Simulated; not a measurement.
## V_F (+1) in a 72-atom cell of Rb2SiF6 (Fm-3m)

How does the lattice of Rb2SiF6 (Fm-3m) respond to V_F at charge +1, and which states lie at the filling edge? The model is a cell of 72 host atoms with 1 F taken out.

Calculated with an electronic-structure code; plane-wave PAW DFT, PBEsol; relaxation and single points of a defect supercell at fixed charge in a uniform background.

## Step 1: The structure

The cell holds 71 atoms: 16 Rb, 8 Si and 47 F. Cell: a = 11.901 Å, b = 11.901 Å, c = 11.901 Å, α = 60.0°, β = 60.0°, γ = 60.0°. It derives from Rb2SiF6 (space group Fm-3m). Nearest the centre at fractional (0.399, 0.399, 0.601): Si65 at 1.71 Å, F51 at 2.41 Å, F35 at 2.41 Å, F21 at 2.41 Å, F43 at 2.41 Å, Rb10 at 3.00 Å, Rb46 at 3.00 Å, Rb1 at 3.00 Å. The cell carries charge +1.

As a file:

```xyz
71
Lattice="0.0000 8.4154 8.4154 8.4154 0.0000 8.4154 8.4154 8.4154 0.0000" Properties=species:S:1:pos:R:3 pbc="T T T"
Rb    6.3115    6.3115    6.3115
Rb    2.1038    2.1038    2.1038
Si    0.0000    0.0000    0.0000
F     4.2077    6.7095    4.2077
F     4.2077    4.2077    1.7058
F     4.2077    4.2077    6.7095
F     4.2077    1.7058    4.2077
F     6.7095    4.2077    4.2077
F     1.7058    4.2077    4.2077
Rb   10.5192   10.5192    6.3115
Rb    6.3115    6.3115    2.1038
Si    4.2077    4.2077    0.0000
F     8.4154   10.9172    4.2077
F     8.4154    8.4154    1.7058
F     8.4154    5.9135    4.2077
F    10.9172    8.4154    4.2077
F     5.9135    8.4154    4.2077
Rb   10.5192    6.3115   10.5192
Rb    6.3115    2.1038    6.3115
Si    4.2077    0.0000    4.2077
F     8.4154    6.7095    8.4154
F     8.4154    4.2077    5.9135
F     8.4154    4.2077   10.9172
F     8.4154    1.7058    8.4154
F    10.9172    4.2077    8.4154
F     5.9135    4.2077    8.4154
Rb   14.7269   10.5192   10.5192
Rb   10.5192    6.3115    6.3115
Si    8.4154    4.2077    4.2077
F    12.6231   10.9172    8.4154
F    12.6231    8.4154    5.9135
F    12.6231    8.4154   10.9172
F    12.6231    5.9135    8.4154
F    15.1249    8.4154    8.4154
F    10.1212    8.4154    8.4154
Rb    6.3115   10.5192   10.5192
Rb    2.1038    6.3115    6.3115
Si    0.0000    4.2077    4.2077
F     4.2077   10.9172    8.4154
F     4.2077    8.4154    5.9135
F     4.2077    8.4154   10.9172
F     4.2077    5.9135    8.4154
F     6.7095    8.4154    8.4154
F     1.7058    8.4154    8.4154
Rb   10.5192   14.7269   10.5192
Rb    6.3115   10.5192    6.3115
Si    4.2077    8.4154    4.2077
F     8.4154   15.1249    8.4154
F     8.4154   12.6231    5.9135
F     8.4154   12.6231   10.9172
F     8.4154   10.1212    8.4154
F    10.9172   12.6231    8.4154
F     5.9135   12.6231    8.4154
Rb   10.5192   10.5192   14.7269
Rb    6.3115    6.3115   10.5192
Si    4.2077    4.2077    8.4154
F     8.4154   10.9172   12.6231
F     8.4154    8.4154   10.1212
F     8.4154    8.4154   15.1249
F     8.4154    5.9135   12.6231
F    10.9172    8.4154   12.6231
F     5.9135    8.4154   12.6231
Rb   14.7269   14.7269   14.7269
Rb   10.5192   10.5192   10.5192
Si    8.4154    8.4154    8.4154
F    12.6231   15.1249   12.6231
F    12.6231   12.6231   10.1212
F    12.6231   12.6231   15.1249
F    12.6231   10.1212   12.6231
F    15.1249   12.6231   12.6231
F    10.1212   12.6231   12.6231
```

The host's dielectric constants go in as inputs: 1.95 for the electrons alone, 5.53 with the ions, computed on the host (DFPT, PBEsol).

The cell's shortest repeat is 11.9 Å.

## Step 2: Geometry, PBEsol

Random displacements of about 0.05 Å break the site symmetry at the start, so that the relaxation can reach a distorted minimum if there is one. Forces are taken at one point at (¼, ¼, ¼). The cell holds 1 electron fewer than the neutral one, with a uniform background that keeps it neutral on the whole.

File qp1.relax/input.yaml:

```yaml
crystal:
  lattice:
    - [0.0, 4.20768882, 4.20768882]
    - [4.20768882, 0.0, 4.20768882]
    - [4.20768882, 4.20768882, 0.0]
  atoms:
    - { symbol: Rb, position: [0.75, 0.75, 0.75] }
    - { symbol: Rb, position: [0.25, 0.25, 0.25] }
    - { symbol: Si, position: [0.0, 0.0, 0.0] }
    - { symbol: F, position: [0.79729452, 0.20270548, 0.79729452] }
    - { symbol: F, position: [0.20270548, 0.20270548, 0.79729452] }
    - { symbol: F, position: [0.79729452, 0.79729452, 0.20270548] }
    - { symbol: F, position: [0.20270548, 0.79729452, 0.20270548] }
    - { symbol: F, position: [0.20270548, 0.79729452, 0.79729452] }
    - { symbol: F, position: [0.79729452, 0.20270548, 0.20270548] }
  supercell: [2, 2, 2]
  defects: [{ vacancy: 14 }]
total_charge: 1
basis:
  ecutwfc: 420
  xc_grid: 2
hamiltonian:
  xc: pbesol
kpoints:
  mp_grid: { grid: [1, 1, 1], shift: [0.25, 0.25, 0.25] }
scf:
  occupations: { method: fixed }
  max_iter: 60
output:
  forces: true
  charged_corrections: { epsilon: 1.95, static_epsilon: 5.53 }
relax:
  f_tol: 0.02
  max_steps: 80
  random_displacement: { amplitude: 0.05, seed: 336 }
checkpoint:
  write: "../qp1.relax.run"
  compress: false
  write_wavefunctions: true
  write_every: 100000
```

Launch:

```bash
$ dft run input.yaml --threads 4 --pin off --max-ram 6594MiB --backend cpu --events-out ev --progress --plain --runs-dir out
```

Numbers of over 12 decimals in the logs are rounded to 6 here.

Log:

```text
[... repeated set-up lines and file paths are left out, and long positions are rounded to six places ...]
Engine: dft, x86_64-unknown-linux-gnu
Pseudopotentials: kind: paw
Pseudopotential: Rb, paw, valence charge 9, recommended cutoff 420 eV (normal), Rb.paw
Pseudopotential: Si, paw, valence charge 4, recommended cutoff 420 eV (normal), Si.paw
Pseudopotential: F, paw, valence charge 7, recommended cutoff 420 eV (normal), F.paw
Functional definition: PBEsol
  exchange = pbesol_x
  correlation = pbesol_c
Crystal: 71 atoms, lattice volume = 1191.930 Å³
Basis set: ecut = 420 eV, 23289 PW (Γ), exchange–correlation on 160×160×160 points (8 copies of the dense FFT grid, shifted against one another)
Bands: 323, of which v1, the nominal top of the filled ones, is band 252 counted from 1 (251 counted from 0)
Symmetry: 1 space group operations
k-points: 1
Non-local potential: Rb, projectors of the file, l = 0: 3, l = 1: 2, l = 2: 2
Non-local potential: Si, projectors of the file, l = 0: 2, l = 1: 2, l = 2: 2
Non-local potential: F, projectors of the file, l = 0: 2, l = 1: 2, l = 2: 1
PAW form: soft (Blöchl's): semilocal exchange-correlation on the pseudo side does not see the compensation charge
PAW frozen core: Rb, regenerated for the run's functional, and the local potential with it (the file was generated under x = pbe(κ = 0.804, μ = 0.219515), c = pbe(β = 0.066725))
PAW frozen core: Si, regenerated for the run's functional, and the local potential with it (the file was generated under x = pbe(κ = 0.804, μ = 0.219515), c = pbe(β = 0.066725))
PAW frozen core: F, regenerated for the run's functional, and the local potential with it (the file was generated under x = pbe(κ = 0.804, μ = 0.219515), c = pbe(β = 0.066725))
PAW one-centre angular grid: Rb, 110 points (default); XC on 64 Gauss nodes
PAW one-centre angular grid: Si, 110 points (default); XC on 64 Gauss nodes
PAW one-centre angular grid: F, 110 points (default); XC on 64 Gauss nodes
Initial density: superposition of atomic densities (neutral atoms scaled as one to the charged cell's electrons: chi_scale 0, normalization atom), corrected by the library's trained network
Initial wavefunctions: pseudopotential atomic-orbital guess
Functional: x = pbesol(κ = 0.804, μ = 0.123457), c = pbesol(β = 0.046)
SCF iter   1: F=—  HF=-94160.645284 eV  |F-HF|=—  |Δ(HF+E_count)|=         —  Δρ=7.70e-3  dr2=1.25e0  ethr=1.77e-3  ⟨swp⟩=5.0  Hψ=1163  notcnv=0  defer=69
preconditioner: auto → Resta (q_TF=auto, 2.364 Å⁻¹)  ε∞=2.7  [insulator: Δε(μ)=3.749 eV  Ē_g=18.536 eV  n_scr=282 (ndim 8)  ℏωp=24.1 eV  f_vac=0.173  ε∞_Penn≈2.7]
SCF iter   2: F=—  HF=-94160.275390 eV  |F-HF|=—  |Δ(HF+E_count)|=   3.70e-1  Δρ=2.96e-3  dr2=3.63e-1  ethr=2.49e-4  ⟨swp⟩=3.0  Hψ=565  notcnv=0  defer=69
SCF iter   3: F=—  HF=-94160.152722 eV  |F-HF|=—  |Δ(HF+E_count)|=   1.23e-1  Δρ=2.30e-3  dr2=7.40e-2  ethr=7.21e-5  ⟨swp⟩=4.0  Hψ=514  notcnv=0  defer=69
SCF iter   4: F=—  HF=-94160.134383 eV  |F-HF|=—  |Δ(HF+E_count)|=   1.83e-2  Δρ=6.63e-4  dr2=6.76e-3  ethr=1.47e-5  ⟨swp⟩=3.0  Hψ=592  notcnv=0  defer=69
SCF iter   5: F=—  HF=-94160.138910 eV  |F-HF|=—  |Δ(HF+E_count)|=   4.53e-3  Δρ=5.12e-4  dr2=1.92e-3  ethr=1.34e-6  ⟨swp⟩=3.0  Hψ=513  notcnv=0  defer=69
SCF iter   6: F=—  HF=-94160.138824 eV  |F-HF|=—  |Δ(HF+E_count)|=   8.54e-5  Δρ=1.16e-4  dr2=1.40e-4  ethr=3.81e-7  ⟨swp⟩=2.0  Hψ=577  notcnv=0  defer=69
SCF iter   7: F=—  HF=-94160.138983 eV  |F-HF|=—  |Δ(HF+E_count)|=   1.59e-4  Δρ=4.45e-5  dr2=1.88e-5  ethr=2.77e-8  ⟨swp⟩=2.0  Hψ=511  notcnv=0  defer=69
SCF iter   8: F=-94160.138992 eV  HF=-94160.138992 eV  |F-HF|=1.07e-7  |Δ(HF+E_count)|=   8.83e-6  Δρ=2.04e-5  dr2=3.63e-6  ethr=1.98e-9  ⟨swp⟩=4.0  Hψ=957  notcnv=0
SCF 1 converged in 8 iterations: F = -94160.138992 eV  dr2 = 3.63e-6
  greatest PAW one-centre occupation: 0.973 electrons in one spin orbital (limit 2), on the Rb atom at site 27 (counted from 0), in its partial waves of l = 0
relax step   1: F+E_penalty+E_count = -94160.13899202 eV  Δ(F+E_penalty+E_count) = +0.000e0 eV  max|allowed force component| = 7.611e0 eV/Å  Δτ_max = 0.0000 Å  (8 SCF iters, dr2 threshold 1.00e-5 eV, accepted)
[... the SCF cycles and remarks between the steps are left out from here to the last step ...]
relax step   2: F+E_penalty+E_count = -94162.25095630 eV  Δ(F+E_penalty+E_count) = -2.112e0 eV  max|allowed force component| = 4.298e0 eV/Å  Δτ_max = 0.1950 Å  (7 SCF iters, dr2 threshold 1.00e-4 eV, accepted)
relax step   3: F+E_penalty+E_count = -94163.27057093 eV  Δ(F+E_penalty+E_count) = -1.020e0 eV  max|allowed force component| = 2.950e-1 eV/Å  Δτ_max = 0.1599 Å  (7 SCF iters, dr2 threshold 1.00e-4 eV, accepted)
relax step   4: F+E_penalty+E_count = -94163.30406217 eV  Δ(F+E_penalty+E_count) = -3.349e-2 eV  max|allowed force component| = 5.865e-2 eV/Å  Δτ_max = 0.0992 Å  (7 SCF iters, dr2 threshold 5.44e-6 eV, accepted)
relax step   5: F+E_penalty+E_count = -94163.31987348 eV  Δ(F+E_penalty+E_count) = -1.581e-2 eV  max|allowed force component| = 1.597e-1 eV/Å  Δτ_max = 0.2000 Å  (9 SCF iters, accepted)
relax step   6: F+E_penalty+E_count = -94163.37543018 eV  Δ(F+E_penalty+E_count) = -5.556e-2 eV  max|allowed force component| = 1.509e-1 eV/Å  Δτ_max = 0.2000 Å  (7 SCF iters, dr2 threshold 1.59e-6 eV, accepted)
relax step   7: F+E_penalty+E_count = -94163.40062370 eV  Δ(F+E_penalty+E_count) = -2.519e-2 eV  max|allowed force component| = 2.312e-2 eV/Å  Δτ_max = 0.1278 Å  (5 SCF iters, dr2 threshold 2.03e-5 eV, accepted)
relax step   8: F+E_penalty+E_count = -94163.40062602 eV  Δ(F+E_penalty+E_count) = -2.320e-6 eV  max|allowed force component| = 2.384e-2 eV/Å  Δτ_max = 0.0000 Å  (4 SCF iters, accepted)
SCF iter   1: F=—  HF=-94163.401233 eV  |F-HF|=—  |Δ(HF+E_count)|=         —  Δρ=1.23e-3  dr2=6.65e-3  ethr=6.23e-6  ⟨swp⟩=5.0  Hψ=801  notcnv=0  defer=69
SCF iter   2: F=—  HF=-94163.399995 eV  |F-HF|=—  |Δ(HF+E_count)|=   1.24e-3  Δρ=5.99e-4  dr2=1.37e-3  ethr=1.32e-6  ⟨swp⟩=2.0  Hψ=368  notcnv=0  defer=69
SCF iter   3: F=—  HF=-94163.399850 eV  |F-HF|=—  |Δ(HF+E_count)|=   1.45e-4  Δρ=9.81e-5  dr2=5.93e-5  ethr=2.72e-7  ⟨swp⟩=2.0  Hψ=483  notcnv=0  defer=69
SCF iter   4: F=—  HF=-94163.401512 eV  |F-HF|=—  |Δ(HF+E_count)|=   1.66e-3  Δρ=4.80e-5  dr2=1.62e-5  ethr=1.18e-8  ⟨swp⟩=2.0  Hψ=509  notcnv=0  defer=68
SCF iter   5: F=—  HF=-94163.401510 eV  |F-HF|=—  |Δ(HF+E_count)|=   1.90e-6  Δρ=8.14e-6  dr2=6.54e-7  ethr=3.22e-9  ⟨swp⟩=2.0  Hψ=509  notcnv=0  defer=68
SCF iter   6: F=-94163.401510 eV  HF=-94163.401510 eV  |F-HF|=1.30e-8  |Δ(HF+E_count)|=   5.37e-7  Δρ=2.96e-6  dr2=7.30e-8  ethr=1.98e-11  ⟨swp⟩=4.0  Hψ=1057  notcnv=0
SCF 9 converged in 6 iterations: F = -94163.401510 eV  dr2 = 7.30e-8
relax step   9: F+E_penalty+E_count = -94163.40151037 eV  Δ(F+E_penalty+E_count) = -8.843e-4 eV  max|allowed force component| = 3.777e-3 eV/Å  Δτ_max = 0.0186 Å  (6 SCF iters, accepted)
NSCF: frozen V_eff on 1 k-points
the band table was solved once a step of the walk had ended and its energy, with any forces and stress, was formed, with the checks that follow a solve (1539 applications of the Hamiltonian). They found nothing against the state; [...]
SCF converged after 6 iterations
Free energy (F): -94163.401510 eV
Harris-Foulkes:  -94163.401510 eV  (|F-HF|=1.30e-8)
Internal energy: -94163.401510 eV  (E = F + TS)
E sigma→0 (E₀):  -94163.401510 eV
Fermi energy:    0.797276 eV
--- Per-component energies (eV) ---
  E_band       = -3407.160412
  E_kinetic    = 13211.666560
  E_local      = -43339.930884  (includes V_loc(G=0)·N_el)
  E_nonlocal   = 6431.219262
  E_hartree    = 15690.792546
  E_xc         = -6227.427364
  E_vxc        = -7357.207518  (∫ρ·V_xc dr)
  E_paw        = -54209.865950  (= ΣΔE_a)
  E_vpaw       = -3734.591539  (= ΣTr[D̂ρ^β])
  E_aug_tail   = 0.094841  (compensation charges beyond the density's cutoff)
  E_ewald      = -25724.176544
  E_core_change = 4.226021  (= ΣΔE_core)
  E_smearing   = -0.000000  (= −TS)
  E_closure    = -0.000000  (closes the sum)
  E_deformation_potential = 11.714359  (in the stress; not in F)
  Σ components = -94163.401510   (vs F -94163.401510, Δ=0.00e0)
--- Forces (eV/Å), atoms counted from 1 ---
  atom   1  Rb     0.00039714     0.00063446    -0.00085298
  atom   2  Rb    -0.00003842    -0.00023631     0.00075635
  [... 7 atoms left out ...]
  atom  10  Rb     0.00017570    -0.00079972    -0.00018783
  [... 10 atoms left out ...]
  atom  21  F      0.00015716     0.00045274     0.00242670
  [... 6 atoms left out ...]
  atom  28  Rb    -0.00072524    -0.00059219    -0.00083141
  [... 6 atoms left out ...]
  atom  35  F     -0.00339526     0.00071872     0.00095298
  [... 7 atoms left out ...]
  atom  43  F      0.00343333    -0.00041700     0.00112766
  [... 2 atoms left out ...]
  atom  46  Rb     0.00025227     0.00051276    -0.00107213
  [... 4 atoms left out ...]
  atom  51  F     -0.00023735     0.00028611     0.00217433
  [... 6 atoms left out ...]
  atom  58  F      0.00015123     0.00061364    -0.00377775
  [... 6 atoms left out ...]
  atom  65  Si     0.00064654    -0.00221103     0.00147258
  [... 6 atoms left out ...]
  max |Σ_I F_I| component: 7.85e-5 eV/Å
--- Charged-cell corrections in eV (Makov–Payne, q = +1.000 e, ε = 5.530) ---
  F (periodic)     = -94163.401510  (uncorrected; the corrections below are reported, never added to it)
  E_corr1          = +0.354666  (monopole, q²α_M/2εL)
  F Makov-Payne    = -94163.046845  (F + E_corr1; no measured alignment; for a localised charge, not one spread in a band: unchecked)
  no potential alignment in this run, which stands beside a crystal: run the host's input off dft write-host-input, and read the two finished runs by dft place-levels (neither reads a slab, a wire or a sheet, whose cell leaves a vacuum)
--- Band table (eV) ---
  k-point 0: bands = ["-22.1687", "-21.5678", "-21.5306", "-21.5148", [... 315 left out ...] "13.2203", "13.2601", "13.2872", "13.3038"]
--- Relaxed structure (9 steps of the walk, 9 accepted, 0 SCFs on fresh bases) ---
  F+E_penalty+E_count = -94163.40151037 eV   max|allowed force component| = 3.777e-3 eV/Å
  atoms:
    - { symbol: Rb, position: [0.369966, 0.368512, 0.363346] }
    - { symbol: Rb, position: [0.125875, 0.123784, 0.121934] }
    [... 7 atoms left out ...]
    - { symbol: Rb, position: [0.368314, 0.370085, 0.897713] }
    [... 10 atoms left out ...]
    - { symbol: F, position: [0.375137, 0.546218, 0.453345] }
    [... 6 atoms left out ...]
    - { symbol: Rb, position: [0.102174, 0.636432, 0.631212] }
    [... 6 atoms left out ...]
    - { symbol: F, position: [0.405366, 0.604222, 0.593924] }
    [... 7 atoms left out ...]
    - { symbol: F, position: [0.603938, 0.405477, 0.395821] }
    [... 2 atoms left out ...]
    - { symbol: Rb, position: [0.636207, 0.102258, 0.629496] }
    [... 4 atoms left out ...]
    - { symbol: F, position: [0.545056, 0.375103, 0.624850] }
    [... 6 atoms left out ...]
    - { symbol: F, position: [0.603020, 0.602545, 0.397096] }
    [... 6 atoms left out ...]
    - { symbol: Si, position: [0.505973, 0.506173, 0.493548] }
    [... 6 atoms left out ...]
```

It took 2.4 min on 4 threads of Intel Xeon Platinum 8488C (Sapphire Rapids), shared host; peak memory 2.4 GiB.

Relaxation path:

| step | energy less that of the first step (eV) | largest force component (eV/Å) |
| --- | --- | --- |
| 1 | 0.0000 | 7.6105 |
| 2 | -2.1120 | 4.2981 |
| 3 | -3.1316 | 0.2950 |
| 4 | -3.1651 | 0.0586 |
| 5 | -3.1809 | 0.1597 |
| 6 | -3.2364 | 0.1509 |
| 7 | -3.2616 | 0.0231 |
| 8 | -3.2616 | 0.0238 |
| 9 | -3.2625 | 0.0038 |

The atoms that moved most (Å, from the sites as typed, ahead of the random displacement, the mean shift of all atoms taken out):

| atom | dx | dy | dz | length |
| --- | --- | --- | --- | --- |
| F51 | 0.002 | -0.272 | -0.674 | 0.727 |
| F21 | -0.002 | 0.266 | -0.664 | 0.715 |
| Rb10 | 0.152 | 0.138 | -0.100 | 0.228 |
| Rb1 | -0.151 | -0.137 | -0.099 | 0.226 |
| Rb46 | -0.152 | 0.136 | -0.099 | 0.226 |
| Rb28 | 0.150 | -0.136 | -0.098 | 0.225 |
| Rb18 | 0.133 | -0.071 | 0.113 | 0.188 |
| Rb36 | -0.132 | 0.071 | 0.113 | 0.188 |

The largest force component ends at 0.0038 eV/Å, within the tolerance of 0.02 eV/Å. The energy fell by 3.26 eV, counted from the randomly displaced start.

Neighbours of the ideal centre at the end:

```csv
atom,distance (Å)
F51,1.765
F21,1.781
Si65,1.808
F35,2.444
F43,2.446
Rb10,3.215
Rb46,3.216
Rb28,3.217
Rb1,3.221
```

(Part 1 of 2 ends here.)

[Logs are printed without paths, hosts, clocks, repeated set-up lines and the standing remarks that a program may print on its own settings, such as how far it seeks lower states.]

[Hosts, paths, dates, database ids (printed as entryN), source tags and the programs' standing remarks are cut or masked in the printed files.]

[A defect's name tells the site on which it was built; relaxed atoms can leave that site.]

[For some hosts the program warned that the k-mesh of the response run may be too coarse for force constants and the static dielectric constant; such warnings are not shown here.]
